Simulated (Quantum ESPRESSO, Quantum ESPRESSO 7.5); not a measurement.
# V(110): thickness series by an ASE script

Wanted: a thickness series of V(110), driven from Python.

Method: plane-wave DFT, PBE, GBRV ultrasoft pseudopotentials, in Quantum ESPRESSO 7.5.

**Measured values to reproduce.**

“Anisotropic work function of elemental crystals” (2019, arxiv:1902.07811) quotes from earlier work for V (polycrystalline sample, no single face): work function, loosely compared (polycrystalline sample, no single face) 4.3 eV.

This is a report of a sequence of runs, with most program output left out.

## Step 1: The structure

The cell holds 8 atoms: 8 V. Cell: a = 2.615 Å, b = 2.615 Å, c = 29.948 Å, α = 90.0°, β = 90.0°, γ = 70.5°. It derives from V. Vacuum lies along c.

Structure file:

```cif
data_structure
_symmetry_space_group_name_H-M 'P 1'
_symmetry_Int_Tables_number 1
_cell_length_a 2.6154
_cell_length_b 2.6154
_cell_length_c 29.9482
_cell_angle_alpha 90.000
_cell_angle_beta 90.000
_cell_angle_gamma 70.529
_cell_volume 193.14
loop_
_atom_site_label
_atom_site_type_symbol
_atom_site_fract_x
_atom_site_fract_y
_atom_site_fract_z
_atom_site_occupancy
V1 V 0.00000 0.00000 0.25043 1
V2 V 0.50000 0.50000 0.32174 1
V3 V 0.00000 0.00000 0.39304 1
V4 V 0.50000 0.50000 0.46435 1
V5 V 0.00000 0.00000 0.53565 1
V6 V 0.50000 0.50000 0.60696 1
V7 V 0.00000 0.00000 0.67826 1
V8 V 0.50000 0.50000 0.74957 1
```

## Step 2: Running the series

ASE writes the inputs, starts pw.x and reads the results. Under ESM bc1 the zero of energy of a symmetric slab is the vacuum, so the work function is minus the Fermi level.

Contents of run.py:

```python
import json
import numpy as np
from ase.build import bcc110
from ase.calculators.espresso import Espresso, EspressoProfile

profile = EspressoProfile(command='mpirun -n 4 pw.x -nk 4', pseudo_dir='../pseudo')
pseudopotentials = {'V': 'v_pbe_v1.4.uspp.F.UPF'}
system = {'ecutwfc': 40, 'ecutrho': 200, 'occupations': 'smearing', 'smearing': 'mv', 'degauss': 0.02}


def calculator(name, kpts, **extra):
    data = dict(control=dict(tprnfor=True, verbosity='high', disk_io='none'),
                system=system | extra,
                electrons=dict(conv_thr=1e-07, mixing_beta=0.4, mixing_mode='local-TF',
                               electron_maxstep=100))
    return Espresso(profile=profile, directory=name, pseudopotentials=pseudopotentials, kpts=kpts, input_data=data)


def centre(atoms):
    z = atoms.positions[:, 2]
    atoms.positions[:, 2] -= (z.max() + z.min()) / 2  # ESM wants the slab about z = 0
    return atoms


rows = []
for n in [3, 4, 5, 6, 7, 8]:
    slab = centre(bcc110('V', size=(1, 1, n), a=3.02, vacuum=7.5, periodic=True))
    slab.set_initial_magnetic_moments([0.0] * n)
    slab.calc = calculator(f'n{n}', (12, 14, 1), assume_isolated='esm', esm_bc='bc1')
    energy = slab.get_potential_energy()
    work = -slab.calc.get_fermi_level()
    force = slab.get_forces()[-1, 2]
    rows.append([n, energy, work, force])
    print(f'{n} layers: E = {energy:.5f} eV, work function {work:.3f} eV, force on the top atom {force:+.3f} eV/A')

n, energy = np.array(rows)[:, :2].T
slope, offset = np.polyfit(n[1:], energy[1:], 1)
area = np.linalg.norm(np.cross(*slab.cell[:2]))
gamma = offset / (2 * area) * 16.0218
print(f'bulk energy from the slope {slope:.5f} eV an atom; unrelaxed surface energy {gamma:.3f} J/m^2')
json.dump(dict(rows=rows, slope=slope, gamma=gamma), open('result.json', 'w'))
```

Command:

```bash
OMP_NUM_THREADS=1 python run.py
```

The job ended after 26 min (4 MPI ranks of Arm Neoverse V2, shared host; peak memory 1.1 GiB).

This step gave:

| Item | Value |
| --- | --- |
| surface energy | 2.532 J/m² |
| work function of the thickest slab | 4.809 eV |

Work function against layers:

```
layers  work function (eV)
  3.00                4.83
  4.00                4.82
  5.00                4.80
  6.00                4.81
  7.00                4.81
  8.00                4.81
```

The force on the top atom along the normal by layers:

```
layers  force on the top atom along the normal (eV/Å)
  3.00                                         -0.596
  4.00                                         -0.595
  5.00                                         -0.590
  6.00                                         -0.590
  7.00                                         -0.591
  8.00                                         -0.598
```

Table of energy less the bulk line's slope by layers:

```
layers  energy less the bulk line's slope (meV)
  3.00                                     2044
  4.00                                     2034
  5.00                                     2042
  6.00                                     2041
  7.00                                     2039
  8.00                                     2036
```

## Step 3: The script: PBE, PseudoDojo norm-conserving

Level of this step: plane-wave DFT, PBE, PseudoDojo norm-conserving pseudopotentials (Quantum ESPRESSO 7.5).

run.py, as its differences from the input of step 2:

```diff
@@ -6,4 +6,4 @@
 profile = EspressoProfile(command='mpirun -n 4 pw.x -nk 4', pseudo_dir='../pseudo')
-pseudopotentials = {'V': 'v_pbe_v1.4.uspp.F.UPF'}
-system = {'ecutwfc': 40, 'ecutrho': 200, 'occupations': 'smearing', 'smearing': 'mv', 'degauss': 0.02}
+pseudopotentials = {'V': 'V.dojo-sr-pbe-0.4.1-standard.upf'}
+system = {'ecutwfc': 76, 'ecutrho': 304, 'occupations': 'smearing', 'smearing': 'mv', 'degauss': 0.02}
```

Command:

```bash
OMP_NUM_THREADS=1 python run.py
```

Run time: 89 min. Hardware: 4 MPI ranks; peak memory 2 GiB.

Read from the output:

```
surface energy                     : 2.521 J/m²
work function of the thickest slab : 4.812 eV
```

Table of work function by layers:

```
layers  work function (eV)
  3.00                4.84
  4.00                4.82
  5.00                4.81
  6.00                4.81
  7.00                4.81
  8.00                4.81
```

Table of force on the top atom along the normal by layers:

```
layers  force on the top atom along the normal (eV/Å)
  3.00                                         -0.598
  4.00                                         -0.587
  5.00                                         -0.591
  6.00                                         -0.589
  7.00                                         -0.590
  8.00                                         -0.595
```

Energy less the bulk line's slope against layers:

```
layers  energy less the bulk line's slope (meV)
  3.00                                     2036
  4.00                                     2025
  5.00                                     2034
  6.00                                     2033
  7.00                                     2030
  8.00                                     2027
```

## Step 4: The arithmetic

γ = (E_N − N e_bulk)/(2A). The excess of the thickest slab is 2.036 eV and A = 6.449 Å²: 2.036/(2 × 6.449) × 16.02 = 2.53 J/m² (1 eV/Å² = 16.02 J/m²); the fit's intercept gives 2.53.

## Step 5: Summary of results

```
work function of the thickest slab, PBE, GBRV ultrasoft             : 4.81 eV
unrelaxed surface energy, PBE, GBRV ultrasoft                       : 2.53 J/m²
work function of the thickest slab, PBE, PseudoDojo norm-conserving : 4.81 eV
unrelaxed surface energy, PBE, PseudoDojo norm-conserving           : 2.52 J/m²
```

**Reading.** The thickest slab gives a work function of 4.81 eV and the series an unrelaxed surface energy of 2.53 J/m² (PBE, GBRV ultrasoft). The work function swings by 0.03 eV over 3 to 8 layers and by 0.01 eV over the last step; confined states crossing the Fermi level and the finite mesh both contribute. From 3 layers on it stays within 0.1 eV. The force on the top atom of the thickest slab points inwards (0.60 eV/Å). The slabs are cut from the bulk at the tabulated lattice constant and not relaxed; the surface energy comes from a straight line through the energies of all but the thinnest slab.

Comparison with the measured values:

| quantity | measured | PBE, GBRV | PBE, PseudoDojo |
| --- | --- | --- | --- |
| work function, loosely compared (polycrystalline sample, no single face) (eV) | 4.3 | 4.81 (+0.51 eV) | 4.81 (+0.51 eV) |

Measured values from arxiv:1902.07811 (2019).

**Verdict.** The magnetic state of these runs (no moments) need not be that of the sample, so the match is not graded. A polycrystal averages over faces, so this is a loose comparison.

[Logs are printed without paths, hosts, clocks, repeated set-up lines and the standing remarks that a program may print on its own settings, such as how far it seeks lower states.]

[Hosts, paths, dates, database ids (printed as entryN), source tags and the programs' standing remarks are cut or masked in the printed files.]

[Maps of the electrostatic potential energy from the unnamed code leave out the sawtooth potential of an applied field or a dipole correction, so their vacuum need not be flat; planar profiles and work functions include it.]
